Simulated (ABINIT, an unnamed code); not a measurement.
# Excitons of BN (Qingsongite) on ever denser meshes, part 3 of 3

Aim: follow the lowest exciton of BN (Qingsongite) as the mesh is refined.

ABINIT 10.8.3.22 (patched build) and the unnamed code; LDA and many-body steps on it, plane waves. Known limits of the many-body steps: not at the basis limit; coarse k mesh; bindings not settled in the k mesh.

So far. Step 8 (Dielectric constant by perturbation theory): The field response gives a mean ε∞ of 4.59, which the model screening below takes as its input. Step 10 (Empty states on the mesh, 8×8×8 mesh, 18 bands): On this mesh the gap is 4.501 eV.

## (12) Empty states on the mesh, 10×10×10 mesh, 18 bands

This step: DFT, LDA, plane waves, norm-conserving pseudopotentials.

Input file run.abi:

```
acell 3*1.0 Angstrom
rprim 
  -0.000000000000 1.807500000000 1.807500000000
  1.807500000000 0.000000000000 1.807500000000
  1.807500000000 1.807500000000 -0.000000000000
ntypat 2
znucl 5 7
natom 2
typat 1 2
xred 
  0.000000000000 0.000000000000 0.000000000000
  0.250000000000 0.250000000000 0.250000000000
pp_dirpath "pseudos"
pseudos "B.upf, N.upf"
ecut 36
ngkpt 10 10 10
nshiftk 1
shiftk 0.11 0.21 0.31
kptopt 3
chksymbreak 0
iscf -2
irdden 1
istwfk *1
nband 18
nbdbuf 4
tolwfr 1e-09
nstep 60
prtvol 0
indata_prefix "in"
outdata_prefix "out"
tmpdata_prefix "tmp"
```

Launch:

```console
$ abinit run.abi > log
```

Numbers of over 12 decimals in the logs are rounded to 6 here.

The program printed:

```text
.Version 10.8.3.22 of ABINIT. v10.8.2 released Aug 2026.

 Symmetries : space group F-4 3 m (#216); Bravais cF (face-center cubic)
[... echo of the input left out ...]
== DATASET  1 ==================================================================
-   mpi_nproc: 1, omp_nthreads: -1 (-1 if OMP is not activated)

--- !DatasetInfo
iteration_state: {dtset: 1, }
dimensions: {natom: 2, nkpt: 1000, mband: 18, nsppol: 1, nspinor: 1, nspden: 1, mpw: 869, }
cutoff_energies: {ecut:  36.0, pawecutdg:  -1.0, }
[...]
-0.44236    0.29132    0.29251    0.29370    0.61523    0.61719    0.61787    0.67997
   1.19263    1.28720    1.31298    1.33327    1.34914    1.37521    1.59666    2.00745
   2.00752    2.00870
 prteigrs : prtvol=0 or 1, do not print more k-points.

== END DATASET(S) ==============================================================
================================================================================

 -outvars: echo values of variables after computation  --------
            nband          18
             nkpt        1000
          spgroup         216
 [... the other variables as echoed above ...]

 Calculation completed.
```

Numbers from this step:

```
gap                                                           : 4.472 eV
k of the valence top                                          : 0.011, 0.021, 0.031
k of the conduction bottom                                    : 0.011, -0.479, -0.469
least direct gap                                              : 8.749 eV
k points computed                                             : 1000
lowest point of the top converged band, above the valence top : 29.43 eV
```

On this mesh the gap is 4.472 eV.

## (13) Denser, shifted k mesh (10×10×10)

This step: Bethe-Salpeter equation on LDA with a scissors shift, plane waves, norm-conserving pseudopotentials.

Edit run.abi of step 12 so:

```diff
@@ -20,10 +20,23 @@
 chksymbreak 0
-iscf -2
+istwfk *1
+occopt 1
+irdwfk 1
+optdriver 99
+bs_calctype 1
+mbpt_sciss 1.470 eV
+bs_loband 3
+nband 7
+bs_exchange_term 1
+bs_coulomb_term 21
+bs_coupling 0
+bs_algorithm 2
+bs_freq_mesh 0 16 0.1 eV
+zcut 0.15 eV
+ecuteps 3
+ecutwfn 18
+inclvkb 2
+mdf_epsinf 4.59
 irdden 1
-istwfk *1
-nband 18
-nbdbuf 4
-tolwfr 1e-09
-nstep 60
-prtvol 0
+bs_haydock_niter 300
+bs_haydock_tol -0.02 0
 indata_prefix "in"
```

Launch:

```console
$ abinit run.abi > log
```

The program printed:

```text
.Version 10.8.3.22 of ABINIT. v10.8.2 released Aug 2026.

 Symmetries : space group F-4 3 m (#216); Bravais cF (face-center cubic)
[... echo of the input left out ...]
== DATASET  1 ==================================================================
-   mpi_nproc: 1, omp_nthreads: -1 (-1 if OMP is not activated)

--- !DatasetInfo
iteration_state: {dtset: 1, }
dimensions: {natom: 2, nkpt: 1000, mband: 7, nsppol: 1, nspinor: 1, nspden: 1, mpw: 302, }
cutoff_energies: {ecut:  18.0, pawecutdg:  -1.0, }
[...]
0.1000   4.1248   0.0007   3.7856   0.0005   4.3223   0.0008
   0.2000   4.1254   0.0013   3.7861   0.0009   4.3231   0.0016
[...]
0.8000   4.1387   0.0054   3.7954   0.0037   4.3387   0.0063
   0.9000   4.1425   0.0060   3.7980   0.0042   4.3432   0.0071

== END DATASET(S) ==============================================================
================================================================================

 -outvars: echo values of variables after computation  --------
           etotal      0.0000000000E+00
            nband           7
             nkpt        1000
          spgroup         216
 [... the other variables as echoed above ...]

 Calculation completed.
```

Numbers from this step:

| Quantity | Value |
| --- | --- |
| direct gap of the transition levels | 10.22 eV |
| transitions in the window | 6000 |
| Coulomb term of one mesh cell | 0.3910 eV |

Mean over the three Cartesian directions of q; broadening 0.15 eV; transition window only. Limits: finite bands, cutoff and mesh; exciton not shown settled in the k mesh. Table of ε₂ by photon energy; read off at these points:

```csv
photon energy (eV),BSE,no electron-hole interaction,"Kohn-Sham, no shift"
0.00,0,0,0
0.50,0.0039,0.0023,0.0033
1.00,0.0079,0.0047,0.0067
1.50,0.0121,0.0071,0.0103
2.00,0.0167,0.0097,0.0141
2.50,0.0217,0.0125,0.0183
3.00,0.0273,0.0155,0.0230
3.50,0.0337,0.0189,0.0284
4.00,0.0414,0.0227,0.0347
4.50,0.0507,0.0270,0.0423
5.00,0.0623,0.0321,0.0516
5.50,0.0769,0.0382,0.0635
6.00,0.0964,0.0456,0.0791
6.50,0.123,0.0549,0.101
7.00,0.161,0.0667,0.132
7.50,0.220,0.0825,0.183
8.00,0.317,0.104,0.278
8.50,0.503,0.137,0.557
9.00,0.957,0.189,2.00
9.50,2.94,0.289,5.00
10.00,17.3,0.597,6.77
10.30,22.9,1.41,7.50
10.50,19.2,2.16,7.59
11.00,13.8,5.19,9.96
11.50,14.1,6.91,12.2
11.90,12.8,7.41,14.3
12.00,12.2,7.73,14.0
12.50,8.60,9.99,11.0
13.00,4.86,12.4,8.31
13.40,3.92,14.2,7.57
13.50,3.62,13.9,6.96
14.00,3.14,10.8,5.56
14.50,2.57,8.28,5.13
15.00,2.73,6.83,4.03
15.50,2.52,5.50,3.50
```

## (14) Window without empty bands

Edit run.abi of step 13 so:

```diff
@@ -15,6 +15,6 @@
 ecut 36
-ngkpt 10 10 10
+ngkpt 6 6 6
 nshiftk 1
-shiftk 0.11 0.21 0.31
-kptopt 3
+shiftk 0 0 0
+kptopt 1
 chksymbreak 0
@@ -27,16 +27,13 @@
 bs_loband 3
-nband 7
+nband 4
 bs_exchange_term 1
-bs_coulomb_term 21
+bs_coulomb_term 11
 bs_coupling 0
-bs_algorithm 2
-bs_freq_mesh 0 16 0.1 eV
+bs_algorithm 1
+bs_freq_mesh 0 13 0.1 eV
 zcut 0.15 eV
-ecuteps 3
+ecuteps 4
 ecutwfn 18
 inclvkb 2
-mdf_epsinf 4.59
-irdden 1
-bs_haydock_niter 300
-bs_haydock_tol -0.02 0
+irdscr 1
 indata_prefix "in"
```

Launch:

```console
$ abinit run.abi > log
```

The program printed:

```text
.Version 10.8.3.22 of ABINIT. v10.8.2 released Aug 2026.

 Symmetries : space group F-4 3 m (#216); Bravais cF (face-center cubic)
================================================================================
 Values of the parameters that define the memory need of the present run
     intxc =       0    ionmov =       0      iscf =       7    lmnmax =       4
     lnmax =       4     mgfft =      20  mpssoang =       2    mqgrid =    3001
     natom =       2  nloc_mem =       1    nspden =       1   nspinor =       1
    nsppol =       1      nsym =      24    n1xccc =    2501    ntypat =       2
    occopt =       1   xclevel =       1
-    mband =           4        mffmem =           1         mkmem =          16
       mpw =         302          nfft =        8000          nkpt =          16
================================================================================
  Rough estimation (10% accuracy) of disk space for files :
================================================================================

--------------------------------------------------------------------------------
------------- Echo of variables that govern the present computation ------------
--------------------------------------------------------------------------------
 -outvars: echo values of preprocessed input variables --------
            acell      1.8897261259E+00  1.8897261259E+00  1.8897261259E+00 Bohr

     bs_algorithm           1
     bs_freq_mesh      0.00000000E+00  4.77741188E-01  3.67493222E-03 Hartree
        bs_loband           3
      chksymbreak           0
             ecut      1.80000000E+01 Hartree
          ecuteps      4.00000000E+00 Hartree
          ecutwfn      1.80000000E+01 Hartree
-          fftalg         112
           irdscr           1
[...]
--- Pseudopotential description ------------------------------------------------
- B Generated using ONCVPSP code by D. R. Hamann
-  5.00000   3.00000  180309                  znucl, zion, pspdat
12 -1012 1 -1 1498                            pspcod,pspxc,lmax,lloc,mmax
     nproj     2     2
  pspatm : epsatm=    3.19369156
         --- l  ekb(1:nproj) -->
[...]
pspatm: atomic psp has been read  and splines computed

- N Generated using ONCVPSP code by D. R. Hamann
-  7.00000   5.00000  180309                  znucl, zion, pspdat
12 -1012 1 -1 1058                            pspcod,pspxc,lmax,lloc,mmax
     nproj     2     2
  pspatm : epsatm=    5.30777321
         --- l  ekb(1:nproj) -->
             0    7.408032    0.617798
             1   -4.361519   -1.032581
 pspatm: atomic psp has been read  and splines computed

   6.80117181E+01                                ecore*ucvol(ha*bohr**3)
--------------------------------------------------------------------------------

 ==== K-mesh for the wavefunctions ====
 Number of points in the irreducible wedge :    16
 Reduced coordinates and weights :

     1)     0.00000000E+00  0.00000000E+00  0.00000000E+00       0.00463
     2)     1.66666667E-01  0.00000000E+00  0.00000000E+00       0.03704
     3)     3.33333333E-01  0.00000000E+00  0.00000000E+00       0.03704
[...]
Together with 24 symmetry operations and time-reversal symmetry
 yields   216 points in the full Brillouin Zone.

 ==== Q-mesh for the screening function ====
 Number of points in the irreducible wedge :    16
 Reduced coordinates and weights :

[...]
15)    -3.33333333E-01  3.33333333E-01  1.66666667E-01       0.11111
    16)    -3.33333333E-01  5.00000000E-01  1.66666667E-01       0.05556

 Together with 24 symmetry operations and time-reversal symmetry
 yields   216 points in the full Brillouin Zone.

--- !ERROR
message: |
    BSp%nbnds cannot be smaller than homo
    while BSp%nbnds = 4 and Dtset%nelect =     8.00

--- from the log ---
BSp%nbnds cannot be smaller than homo
    while BSp%nbnds = 4 and Dtset%nelect =     8.00
```

The run stopped with an error.

The program's words: BSp%nbnds cannot be smaller than homo while BSp%nbnds = 4 and Dtset%nelect =     8.00

The fault put into this input: window without empty bands.

## (15) The runs together

```csv
run,mesh,transitions,broadening (eV),direct gap (eV),lowest state (eV),binding (eV),mesh cell's term (eV),tallest peak (eV),height
triplet (no exchange term),6×6×6,1296,0.15,10.218,9.513,0.705,0.659,-,-
beyond Tamm-Dancoff,6×6×6,864,0.15,10.218,9.530,0.688,0.659,10.20,19.5
RPA with local fields (no direct term),6×6×6,1944,0.15,10.218,-,-,-,13.20,16.5
model screening,6×6×6,1944,0.15,10.218,-,-,0.652,10.10,23.8
"denser, shifted k mesh (8×8×8)",8×8×8,4608,0.15,10.221,-,-,0.489,10.20,26.1
"denser, shifted k mesh (10×10×10)",10×10×10,6000,0.15,10.219,-,-,0.391,10.30,22.9
```

## (16) Summary of results

```json
{
 "triplet (no exchange term)": "lowest state 9.513 eV (not settled in the k mesh)",
 "beyond Tamm-Dancoff": "lowest state 9.530 eV (not settled in the k mesh)",
 "RPA with local fields (no direct term)": "tallest peak 13.2 eV",
 "model screening": "tallest peak 10.1 eV",
 "denser, shifted k mesh (8×8×8)": "tallest peak 10.2 eV",
 "denser, shifted k mesh (10×10×10)": "tallest peak 10.3 eV"
}
```

On the 6×6×6 mesh the lowest exciton lies at 9.513 eV, 0.705 eV below the direct gap; one cell of the mesh carries a screened Coulomb term of 0.66 eV, so this binding is not shown settled. The rigid shift leaves the direct gap −0.54 eV from the G0W0 value, so all exciton energies with it are off by about as much; bindings are little touched. Beyond Tamm-Dancoff, against «triplet (no exchange term)»: the lowest state moves by +0.017 eV (keys changed: bs_loband, bs_exchange_term and bs_coupling). Denser, shifted k mesh (8×8×8), against «model screening (6×6×6)»: the tallest peak goes from 10.10 eV to 10.20 eV (keys changed: ngkpt, shiftk, kptopt and ecuteps). Denser, shifted k mesh (10×10×10), against «denser, shifted k mesh (8×8×8)»: the tallest peak goes from 10.20 eV to 10.30 eV (keys changed: ngkpt, bs_loband and the band window). For «beyond Tamm-Dancoff» the program prints the energy to 0.01 eV alone, so further digits and smaller shifts mean nothing. A rigid shift treats all transitions alike. In the G0W0 table the openings from the upper filled bands to the empty bands at the same k run from +1.98 to +2.15 eV (median +2.01), where the shift is +1.47 eV, so peaks stand off by such differences. Lines within a few meV of each other can be one level split by numerical noise, or distinct levels. Screening is static and electronic alone, and only transitions inside the band window count. The 6×6×6 mesh is coarse for this cell, which bears on the long-range parts of exchange and screening.

[Paths, hosts, dates, memory and timing lines, banners, echoed tables and standing remarks are left out of the program output.]

[Logs are printed without paths, hosts, clocks, repeated set-up lines and the standing remarks that a program may print on its own settings, such as how far it seeks lower states.]

[Runs of the session that timed out or met a known fault of the program may be left out.]

[Hosts, paths, dates, database ids (printed as entryN), source tags and the programs' standing remarks are cut or masked in the printed files.]

[G0W0 gaps are taken among the corrected bands and points alone; a level outside them can change the order at an edge.]

[Where the unnamed code stands beside ABINIT at settings called matched, ABINIT's density can come from a denser mesh and the files from another edition; pairs whose starting gaps differed by over 0.03 eV were left out, so agreement reads better than it is.]
